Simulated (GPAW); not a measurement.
CsGeCl3 (R3m), treated twice.

Symmetry: R3m, No. 160, trigonal system. The conventional cell has a = 7.694 Å, b = 7.694 Å, c = 9.535 Å, α = 90.00°, β = 90.00°, γ = 120.00°. Nearest to Cs lie 12 Cl at 3.86 to 3.90 Å. Nearest to Ge lie 3 Cl at 2.37 Å. Nearest to Cl lie 2 Ge at 2.37 to 3.10 Å and 4 Cs at 3.86 to 3.90 Å. Farther neighbours and most contacts between anions are not listed.

```
Cs Ge Cl
1.0
     3.84682    2.22096    3.17830
    -3.84682    2.22096    3.17830
     0.00000   -4.44192    3.17830
Cs Ge Cl
1 1 3
Direct
  0.99840 0.99840 0.99840
  0.51553 0.51553 0.51553
  0.49671 0.49671 0.94864
  0.49671 0.94864 0.49671
  0.94864 0.49671 0.49671
```

The cell and positions are those that the Materials Project relaxed with its own functionals (PBE, PBE+U or r2SCAN), kept fixed. Spin-orbit coupling is left out unless a run names it.

The first (GPAW, G0W0 on LDA, PAW, 2×2×2 mesh, 254 bands, screening to 78 eV, Godby-Needs plasmon pole) moved the gap on the mesh from 1.95 eV to 3.47 eV.

**Question.** What gap does the second give (GPAW, one-shot Hartree-Fock on LDA, PAW, 2×2×2 mesh, static)?

8.61 eV, that is +5.14 eV from the first. Without screening, exchange opens the gap far too much.

The 2×2×2 mesh is coarse for this cell, which bears on the long-range parts of exchange and screening.

Wall times in the study that this comes from, which may hold more runs than are used here (GPAW, CsGeCl3, 5 atoms, cutoff 450 eV), all on 4 MPI ranks of Arm Neoverse V2, shared host:

| run | level | k-mesh | bands | screening cutoff | frequencies | wall time |
| --- | --- | --- | --- | --- | --- | --- |
| SCF | LDA | 4×4×4 | – | – | – | 11 s |
| states at fixed density | LDA | 2×2×2 | 558 | – | – | 45 s |
| G0W0 | LDA | 2×2×2 | 254 | 78 eV | plasmon pole | 24 s |
| hybrid levels | Hartree-Fock on LDA | 2×2×2 | – | – | – | 2.5 s |

Each time is that of one step. Some steps read the files of earlier runs, which need not all be listed here.

[Paths, hosts, dates, memory and timing lines, banners, echoed tables and standing remarks are left out of the program output.]

[Logs are printed without paths, hosts, clocks, repeated set-up lines and the standing remarks that a program may print on its own settings, such as how far it seeks lower states.]

[Runs of the session that timed out or met a known fault of the program may be left out.]

[Hosts, paths, dates, database ids (printed as entryN), source tags and the programs' standing remarks are cut or masked in the printed files.]
